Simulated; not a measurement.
**Charge state +2 of V_S in Li2S (Fm-3m)**

Aim: the structure, spin and electronic states of V_S in Li2S (Fm-3m) with charge +2. The model is a cell of 384 host atoms with 1 S taken out.

Main program and level: unnamed code; plane-wave PAW DFT, r2SCAN; relaxation and single points of a defect supercell at fixed charge in a uniform background.

## Step 1: Set-up

The cell holds 383 atoms: 256 Li and 127 S. Cell: a = 19.713 Å, b = 19.713 Å, c = 19.713 Å, α = 109.5°, β = 109.5°, γ = 109.5°. It derives from Li2S (space group Fm-3m). Nearest the centre at fractional (0.500, 0.500, 0.500): Li16 at 2.46 Å, Li260 at 2.46 Å, Li173 at 2.46 Å, Li358 at 2.46 Å, Li338 at 2.46 Å, Li337 at 2.46 Å, Li305 at 2.46 Å, Li341 at 2.46 Å. The cell carries charge +2.

Screening for the image-charge correction: ε∞ = 3.95, ε0 = 7.68, computed on the host (DFPT, PBEsol).

The cell's shortest repeat is 19.7 Å.

## Step 2: The atoms on their starting sites, r2SCAN

The cell holds 2 electrons fewer than the neutral one, with a uniform background that keeps it neutral on the whole.

File qp2.ideal/input.yaml:

```yaml
crystal:
  lattice:
    - [-5.69054241, 5.69054241, 5.69054241]
    - [5.69054241, -5.69054241, 5.69054241]
    - [5.69054241, 5.69054241, -5.69054241]
  atoms:
    - { symbol: Li, position: [0.0, 0.0, 0.25] }
    - { symbol: Li, position: [0.0, 0.25, 0.0] }
    - { symbol: Li, position: [0.0, 0.5, 0.75] }
    - { symbol: Li, position: [0.0, 0.75, 0.5] }
    - { symbol: Li, position: [0.25, 0.0, 0.0] }
    - { symbol: Li, position: [0.25, 0.25, 0.75] }
    - { symbol: Li, position: [0.25, 0.5, 0.5] }
    - { symbol: Li, position: [0.25, 0.75, 0.25] }
    - { symbol: Li, position: [0.5, 0.0, 0.75] }
    - { symbol: Li, position: [0.5, 0.25, 0.5] }
    - { symbol: Li, position: [0.5, 0.5, 0.25] }
    - { symbol: Li, position: [0.5, 0.75, 0.0] }
    - { symbol: Li, position: [0.75, 0.0, 0.5] }
    - { symbol: Li, position: [0.75, 0.25, 0.25] }
    - { symbol: Li, position: [0.75, 0.5, 0.0] }
    - { symbol: Li, position: [0.75, 0.75, 0.75] }
    - { symbol: Li, position: [0.0, 0.0, 0.75] }
    - { symbol: Li, position: [0.0, 0.25, 0.5] }
    - { symbol: Li, position: [0.0, 0.5, 0.25] }
    - { symbol: Li, position: [0.0, 0.75, 0.0] }
    - { symbol: Li, position: [0.25, 0.0, 0.5] }
    - { symbol: Li, position: [0.25, 0.25, 0.25] }
    - { symbol: Li, position: [0.25, 0.5, 0.0] }
    - { symbol: Li, position: [0.25, 0.75, 0.75] }
    - { symbol: Li, position: [0.5, 0.0, 0.25] }
    - { symbol: Li, position: [0.5, 0.25, 0.0] }
    - { symbol: Li, position: [0.5, 0.5, 0.75] }
    - { symbol: Li, position: [0.5, 0.75, 0.5] }
    - { symbol: Li, position: [0.75, 0.0, 0.0] }
    - { symbol: Li, position: [0.75, 0.25, 0.75] }
    - { symbol: Li, position: [0.75, 0.5, 0.5] }
    - { symbol: Li, position: [0.75, 0.75, 0.25] }
    - { symbol: S, position: [0.0, 0.0, 0.0] }
    - { symbol: S, position: [0.0, 0.25, 0.75] }
    - { symbol: S, position: [0.0, 0.5, 0.5] }
    - { symbol: S, position: [0.0, 0.75, 0.25] }
    - { symbol: S, position: [0.25, 0.0, 0.75] }
    - { symbol: S, position: [0.25, 0.25, 0.5] }
    - { symbol: S, position: [0.25, 0.5, 0.25] }
    - { symbol: S, position: [0.25, 0.75, 0.0] }
    - { symbol: S, position: [0.5, 0.0, 0.5] }
    - { symbol: S, position: [0.5, 0.25, 0.25] }
    - { symbol: S, position: [0.5, 0.5, 0.0] }
    - { symbol: S, position: [0.5, 0.75, 0.75] }
    - { symbol: S, position: [0.75, 0.0, 0.25] }
    - { symbol: S, position: [0.75, 0.25, 0.0] }
    - { symbol: S, position: [0.75, 0.5, 0.75] }
    - { symbol: S, position: [0.75, 0.75, 0.5] }
  supercell: [2, 2, 2]
  defects: [{ vacancy: 368 }]
total_charge: 2
basis:
  ecutwfc: 500
  xc_grid: 2
hamiltonian:
  xc: r2scan
kpoints:
  mp_grid: { grid: [1, 1, 1] }
scf:
  occupations: { method: fermi_dirac, width: 0.01 }
  max_iter: 80
output:
  forces: true
  charged_corrections:
    epsilon: 3.95
    static_epsilon: 7.68
    defect_position: [0.5, 0.5, 0.5]
  eigenvalues: true
checkpoint:
  write: "../qp2.ideal.run"
  compress: false
  write_wavefunctions: false
  write_every: 100000
```

The run is started by

```sh
> dft run input.yaml --threads 32 --pin off --max-ram 84787MiB --backend cuda --events-out ev --progress --plain --runs-dir out --max-vram 78GiB
```

Numbers of over 12 decimals in the logs are rounded to 6 here.

The log of the run:

```text
[... repeated set-up lines and file paths are left out, and long positions are rounded to six places ...]
Engine: dft, aarch64-unknown-linux-gnu
Pseudopotentials: kind: paw
Pseudopotential: Li, paw, valence charge 3, recommended cutoff 500 eV (meta_gga), Li.paw
Pseudopotential: S, paw, valence charge 6, recommended cutoff 500 eV (meta_gga), S.paw
Functional definition: r2SCAN
  parameter k0 = 0.174
  parameter k1 = 0.065
  parameter a1 = 4.9479
  exchange = r2scan_x(k0 = k0, k1 = k1, a1 = a1)
  correlation = r2scan_c
device memory: the entry about to start is reckoned to put 24.7 GiB on a device that reports 173.2 GiB free (of which the cap on the GPU budget leaves the run 78.0 GiB)
GPU FFT provider: cuFFT
GPU libraries: cuBLAS 13.8.1, cuFFT 12.4.0, cuSOLVER 12.3.2
GPU matrix products: emulated (plane waves: as basis.precision tells), large ones in fixed point in workspaces of 1.00 GiB
Crystal: 383 atoms, lattice volume = 5896.726 Å³
Basis set: ecut = 500 eV, 149909 PW (Γ), exchange–correlation on 288×288×288 points (8 copies of the dense FFT grid, shifted against one another)
Bands: 1147, of which v1, the nominal top of the filled ones, is band 764 counted from 1 (763 counted from 0)
Symmetry: 48 space group operations
Space group: Im-3m (ITA 229), of the structure as read, at distance tolerance 1.8e-4 Å
k-points: 1
Non-local potential: Li, projectors of the file, l = 0: 3, l = 1: 2, l = 2: 1
Non-local potential: S, projectors of the file, l = 0: 2, l = 1: 2, l = 2: 2
PAW form: soft (Blöchl's): semilocal exchange-correlation on the pseudo side does not see the compensation charge
PAW frozen core: S, regenerated for the run's functional (the file was generated under x = pbe(κ = 0.804, μ = 0.219515), c = pbe(β = 0.066725))
PAW one-centre angular grid: Li, 302 points (default); XC on 327 of its mesh's 2665 points in the sphere
PAW one-centre angular grid: S, 302 points (default); XC on 160 Gauss nodes
Initial density: superposition of atomic densities (neutral atoms scaled as one to the charged cell's electrons: chi_scale 0, normalization atom), corrected by the library's trained network
Initial wavefunctions: pseudopotential atomic-orbital guess
GPU buffer pool allocated for 2985984 grid points (all kernels)
GPU transforms: local potential and band sums: pruned to the plane-wave sphere, on 144×144×144
Functional: x = r2scan, c = r2scan; τ floored in thin density (d = 2e-4 eV/Å³)
SCF iter   1: F=—  HF=-168127.724746 eV  |Δ(HF+E_count)|=         —  Δρ=4.95e-3  dr2=7.53e0  dr2_τ=8.93e-1  Hψ=4999
preconditioner: auto → Resta (q_TF=auto, 2.178 Å⁻¹)  ε∞=2.9  [insulator: Δε(μ)=2.014 eV  Ē_g=11.300 eV  σ=0.010 eV  W_gap=1.00  n_scr=1054 (ndim 8)  ℏωp=15.4 eV  f_vac=0.001  D(μ)=0.00/eV (n_scr^D=0)  ε∞_Penn≈2.9]
SCF iter   2: F=—  HF=-168134.088818 eV  |Δ(HF+E_count)|=    6.36e0  Δρ=3.16e-3  dr2=1.95e0  dr2_τ=1.02e-2  Hψ=1710
SCF iter   3: F=—  HF=-168134.182956 eV  |Δ(HF+E_count)|=   9.41e-2  Δρ=2.88e-3  dr2=7.55e0  dr2_τ=1.19e-2  Hψ=4928  recentre
automatic band count: iteration 3 solves 886 bands in place of 1147: the levels show a gap, and the empty bands left out lie too high to hold charge; the band table lists the bands solved (type scf.n_extra_bands for more)
automatic band count: iteration 3 solves 1147 bands in place of 886: the fill leaves degenerate levels part filled, so the SCF keeps every band
SCF iter   4: F=—  HF=-168134.216463 eV  |Δ(HF+E_count)|=   3.35e-2  Δρ=1.86e-3  dr2=2.07e0  dr2_τ=2.89e-3  Hψ=2094
SCF iter   5: F=—  HF=-168133.890794 eV  |Δ(HF+E_count)|=   3.26e-1  Δρ=1.02e-3  dr2=7.90e-1  dr2_τ=3.90e-4  Hψ=1327
SCF iter   6: F=—  HF=-168133.801068 eV  |Δ(HF+E_count)|=   8.97e-2  Δρ=7.17e-4  dr2=3.97e-1  dr2_τ=2.87e-4  Hψ=778
SCF iter   7: F=—  HF=-168133.790523 eV  |Δ(HF+E_count)|=   1.05e-2  Δρ=1.87e-3  dr2=2.97e0  dr2_τ=1.21e-3  Hψ=1158  recentre
SCF iter   8: F=—  HF=-168133.781495 eV  |Δ(HF+E_count)|=   9.03e-3  Δρ=5.86e-4  dr2=2.81e-1  dr2_τ=1.13e-4  Hψ=1327
SCF iter   9: F=—  HF=-168133.769072 eV  |Δ(HF+E_count)|=   1.24e-2  Δρ=5.96e-4  dr2=2.94e-1  dr2_τ=1.08e-4  Hψ=777
SCF iter  10: F=—  HF=-168133.766719 eV  |Δ(HF+E_count)|=   2.35e-3  Δρ=1.63e-4  dr2=2.25e-2  dr2_τ=7.05e-5  Hψ=776
SCF iter  11: F=—  HF=-168133.768298 eV  |Δ(HF+E_count)|=   1.58e-3  Δρ=1.05e-4  dr2=8.99e-3  dr2_τ=2.48e-6  Hψ=1158
SCF iter  12: F=—  HF=-168133.764915 eV  |Δ(HF+E_count)|=   3.38e-3  Δρ=6.07e-5  dr2=3.04e-3  dr2_τ=5.93e-7  Hψ=775
SCF iter  13: F=—  HF=-168133.766250 eV  |Δ(HF+E_count)|=   1.34e-3  Δρ=2.16e-5  dr2=3.77e-4  dr2_τ=9.75e-8  Hψ=771
SCF iter  14: F=—  HF=-168133.764909 eV  |Δ(HF+E_count)|=   1.34e-3  Δρ=1.69e-5  dr2=2.41e-4  dr2_τ=1.13e-7  Hψ=772
SCF iter  15: F=—  HF=-168133.769761 eV  |Δ(HF+E_count)|=   4.85e-3  Δρ=9.92e-6  dr2=8.28e-5  dr2_τ=1.48e-8  Hψ=1147
SCF iter  16: F=—  HF=-168133.769761 eV  |Δ(HF+E_count)|=   9.87e-8  Δρ=4.07e-6  dr2=1.40e-5  dr2_τ=2.36e-9  Hψ=772
SCF iter  17: F=—  HF=-168133.769761 eV  |Δ(HF+E_count)|=   7.00e-8  Δρ=2.92e-6  dr2=7.20e-6  dr2_τ=1.51e-9  Hψ=772
SCF iter  18: F=-168133.769761 eV  HF=-168133.769761 eV  |Δ(HF+E_count)|=   8.02e-8  Δρ=3.52e-7  dr2=9.11e-8  dr2_τ=5.46e-11  Hψ=8608
SCF 1 converged in 18 iterations: F = -168133.769761 eV  dr2 = 9.11e-8
  greatest PAW one-centre occupation: 0.999 electrons in one spin orbital (limit 2), on the Li atom at site 288 (counted from 0), in its partial waves of l = 0
SCF converged after 18 iterations
Free energy (F): -168133.769761 eV
Harris-Foulkes:  -168133.769761 eV  (|F-HF|=6.50e-8)
Internal energy: -168133.749479 eV  (E = F + TS)
E sigma→0 (E₀):  -168133.759620 eV
Entropy (-TS):   -0.020282 eV (-0.053 meV/atom)
Fermi energy:    2.187891 eV
--- Per-component energies (eV) ---
  E_band       = -23954.051695
  E_kinetic    = 19426.490740
  E_local      = -47375.718660  (includes V_loc(G=0)·N_el)
  E_nonlocal   = -4941.881903
  E_hartree    = 14488.142533
  E_xc         = -14534.205996
  E_vxc        = -16108.457654  (∫ρ·V_xc dr)
  E_paw        = -83008.662231  (= ΣΔE_a)
  E_vpaw       = -4740.944104  (= ΣTr[D̂ρ^β])
  E_aug_tail   = -0.026421  (compensation charges beyond the density's cutoff)
  E_vtau       = 810.190691  (kinetic-family band-sum trace: ∫τ·v_τ [+ j·A + Jᵃ·Aᵃ] dr)
  E_ewald      = -52173.947163
  E_core_change = -13.940377  (= ΣΔE_core)
  E_smearing   = -0.020282  (= −TS)
  E_closure    = -0.000000  (closes the sum)
  E_deformation_potential = 24.203251  (in the stress; not in F)
  Σ components = -168133.769761   (vs F -168133.769761, Δ=0.00e0)
--- Forces (eV/Å), atoms counted from 1 ---
  atom   1  Li    -0.01895099    -0.01895099    -0.02991770
  atom   2  Li    -0.01895099    -0.02991770    -0.01895099
  [... 4 atoms left out ...]
  [... 377 more lines of this table ...]
  max |Σ_I F_I| component: 4.72e-16 eV/Å
--- Charged-cell corrections in eV (Makov–Payne, q = +2.000 e, ε = 3.950 of the electrons, 7.680 with the ions) ---
  F (periodic)     = -168133.769761  (uncorrected; the corrections below are reported, never added to it)
  E_corr1          = +1.165684  (monopole, q²α_M/2εL)
  F Makov-Payne    = n/a  (the rows are of the electrons' constant alone; dft place-levels tells what screens the charge)
  no potential alignment in this run, which stands beside a crystal: run the host's input off dft write-host-input, and read the two finished runs by dft place-levels (neither reads a slab, a wire or a sheet, whose cell leaves a vacuum)
--- Band table (eV) ---
  k-point 0: bands = ["-44.9775", "-44.9703", "-44.9703", "-44.9703", "-44.9633", "-44.9633", "-44.9633", "-44.9565", "-43.7003", [... rest cut ...]
```

Elapsed: 7.5 s, on 1 × NVIDIA GB200 with 32 threads of Arm Neoverse V2, shared host; peak memory 2.4 GiB; 19 s of CPU time.

## Step 3: Relaxing the atoms

Random displacements of about 0.05 Å break the site symmetry at the start, so that the relaxation can reach a distorted minimum if there is one.

A first try with fixed occupations did not converge (80 cycles in all, 13 s). This run has a Fermi–Dirac width of 0.01 eV.

qp2.relax_smeared/input.yaml, as its differences from qp2.ideal/input.yaml of step 2:

```diff
@@ -73,7 +73,10 @@
     defect_position: [0.5, 0.5, 0.5]
-  eigenvalues: true
+relax:
+  f_tol: 0.02
+  max_steps: 60
+  random_displacement: { amplitude: 0.05, seed: 19 }
 checkpoint:
-  write: "../qp2.ideal.run"
+  write: "../qp2.relax_smeared.run"
   compress: false
-  write_wavefunctions: false
+  write_wavefunctions: true
   write_every: 100000
```

The log of the run:

```text
[...]
GPU FFT provider: cuFFT
GPU libraries: cuBLAS 13.8.1, cuFFT 12.4.0, cuSOLVER 12.3.2
[...]
Crystal: 383 atoms, lattice volume = 5896.726 Å³
Basis set: ecut = 500 eV, 149909 PW (Γ), exchange–correlation on 288×288×288 points (8 copies of the dense FFT grid, shifted against one another)
Bands: 1147, of which v1, the nominal top of the filled ones, is band 764 counted from 1 (763 counted from 0)
Symmetry: 1 space group operations
k-points: 1
[...]
GPU buffer pool allocated for 2985984 grid points (all kernels)
[...]
SCF iter   1: F=—  HF=-168125.753719 eV  |Δ(HF+E_count)|=         —  Δρ=4.88e-3  dr2=7.15e0  dr2_τ=9.02e-1  Hψ=4998
[...]
SCF iter  13: F=-168131.902236 eV  HF=-168131.902237 eV  |Δ(HF+E_count)|=   1.17e-5  Δρ=1.58e-6  dr2=1.57e-6  dr2_τ=3.04e-9  Hψ=2681
SCF 1 converged in 13 iterations: F = -168131.902236 eV  dr2 = 1.57e-6
[...]
relax step   1: F+E_penalty+E_count = -168131.90223569 eV  Δ(F+E_penalty+E_count) = +0.000e0 eV  max|allowed force component| = 9.232e-1 eV/Å  Δτ_max = 0.0000 Å  (13 SCF iters, dr2 threshold 1.00e-5 eV, accepted)
[...]
relax step   2: F+E_penalty+E_count = -168135.18792512 eV  Δ(F+E_penalty+E_count) = -3.286e0 eV  max|allowed force component| = 4.365e-1 eV/Å  Δτ_max = 0.1948 Å  (6 SCF iters, dr2 threshold 5.33e-5 eV, accepted)
relax step   3: F+E_penalty+E_count = -168136.32469429 eV  Δ(F+E_penalty+E_count) = -1.137e0 eV  max|allowed force component| = 9.146e-2 eV/Å  Δτ_max = 0.2000 Å  (6 SCF iters, dr2 threshold 1.19e-5 eV, accepted)
relax step   4: F+E_penalty+E_count = -168136.39089144 eV  Δ(F+E_penalty+E_count) = -6.620e-2 eV  max|allowed force component| = 3.250e-2 eV/Å  Δτ_max = 0.0587 Å  (7 SCF iters, dr2 threshold 5.23e-7 eV, accepted)
[...]
relax step   5: F+E_penalty+E_count = -168136.39473910 eV  Δ(F+E_penalty+E_count) = -3.848e-3 eV  max|allowed force component| = 5.152e-3 eV/Å  Δτ_max = 0.0150 Å  (6 SCF iters, accepted)
NSCF: frozen V_eff on 1 k-points
the band table was solved once a step of the walk had ended and its energy, with any forces and stress, was formed, with the checks that follow a solve (5603 applications of the Hamiltonian). They found nothing against the state; [...]
iter 1 solved again at ethr=1.05e-12 eV; its pass at ethr=3.10e-3 eV (dr2=1.60e-8 eV) is discarded
[...]
SCF iter   2: F=-168136.394739 eV  HF=-168136.394739 eV  |Δ(HF+E_count)|=   5.76e-9  Δρ=1.95e-7  dr2=6.16e-9  dr2_τ=3.39e-11  Hψ=1916
SCF 6 converged in 2 iterations: F = -168136.394739 eV  dr2 = 6.16e-9
[...]
SCF converged after 2 iterations
Free energy (F): -168136.394739 eV
[...]
Internal energy: -168136.394739 eV  (E = F + TS)
E sigma→0 (E₀):  -168136.394739 eV
Fermi energy:    3.441838 eV
[...]
--- Forces (eV/Å), atoms counted from 1 ---
  atom   1  Li     0.00085569     0.00084865     0.00176948
  atom   2  Li     0.00072015     0.00171352     0.00089714
  [... 4 atoms left out ...]
  [... 377 more lines of this table ...]
  max |Σ_I F_I| component: 4.21e-3 eV/Å
--- Charged-cell corrections in eV (Makov–Payne, q = +2.000 e, ε = 7.680) ---
[...]
E_corr1          = +0.599538  (monopole, q²α_M/2εL)
  F Makov-Payne    = -168135.795201  (F + E_corr1; no measured alignment; for a localised charge, not one spread in a band: unchecked)
[...]
--- Band table (eV) ---
[...]
--- Relaxed structure (5 steps of the walk, 5 accepted, 0 SCFs on fresh bases) ---
  F+E_penalty+E_count = -168136.39473910 eV   max|allowed force component| = 5.152e-3 eV/Å
  atoms:
    - { symbol: Li, position: [-0.000396, -0.000537, 0.124756] }
    - { symbol: Li, position: [-0.000397, 0.124724, -0.000489] }
    [... 4 atoms left out ...]
  [... 377 more lines of this table ...]
```

The job ended after 24 s (1 × NVIDIA GB200 with 32 threads; peak memory 6.7 GiB).

The steps of the relaxation:

| step | energy less that of the first step (eV) | largest force component (eV/Å) |
| --- | --- | --- |
| 1 | 0.0000 | 0.9232 |
| 2 | -3.2857 | 0.4365 |
| 3 | -4.4225 | 0.0915 |
| 4 | -4.4887 | 0.0325 |
| 5 | -4.4925 | 0.0052 |

The atoms that moved most (Å, from the sites as typed, ahead of the random displacement, the mean shift of all atoms taken out):

| atom | dx | dy | dz | length |
| --- | --- | --- | --- | --- |
| Li337 | 0.257 | 0.257 | -0.257 | 0.444 |
| Li16 | -0.257 | -0.256 | -0.257 | 0.444 |
| Li341 | -0.257 | 0.257 | 0.256 | 0.444 |
| Li338 | 0.257 | -0.256 | 0.256 | 0.444 |
| Li260 | -0.256 | 0.256 | -0.256 | 0.444 |
| Li305 | -0.256 | -0.256 | 0.256 | 0.444 |
| Li358 | 0.256 | 0.256 | 0.256 | 0.444 |
| Li173 | 0.256 | -0.256 | -0.256 | 0.444 |

The largest force component ends at 0.0052 eV/Å, within the tolerance of 0.02 eV/Å. The energy fell by 4.49 eV, counted from the randomly displaced start.

Neighbours of the ideal centre at the end:

| atom | distance (Å) |
| --- | --- |
| Li173 | 2.906 |
| Li338 | 2.907 |
| Li16 | 2.908 |
| Li305 | 2.908 |
| Li358 | 2.908 |
| Li337 | 2.908 |
| Li260 | 2.910 |
| Li341 | 2.910 |

[end of part 1 of 2]

[Logs are printed without paths, hosts, clocks, repeated set-up lines and the standing remarks that a program may print on its own settings, such as how far it seeks lower states.]

[Hosts, paths, dates, database ids (printed as entryN), source tags and the programs' standing remarks are cut or masked in the printed files.]

[A defect's name tells the site on which it was built; relaxed atoms can leave that site.]

[For some hosts the program warned that the k-mesh of the response run may be too coarse for force constants and the static dielectric constant; such warnings are not shown here.]
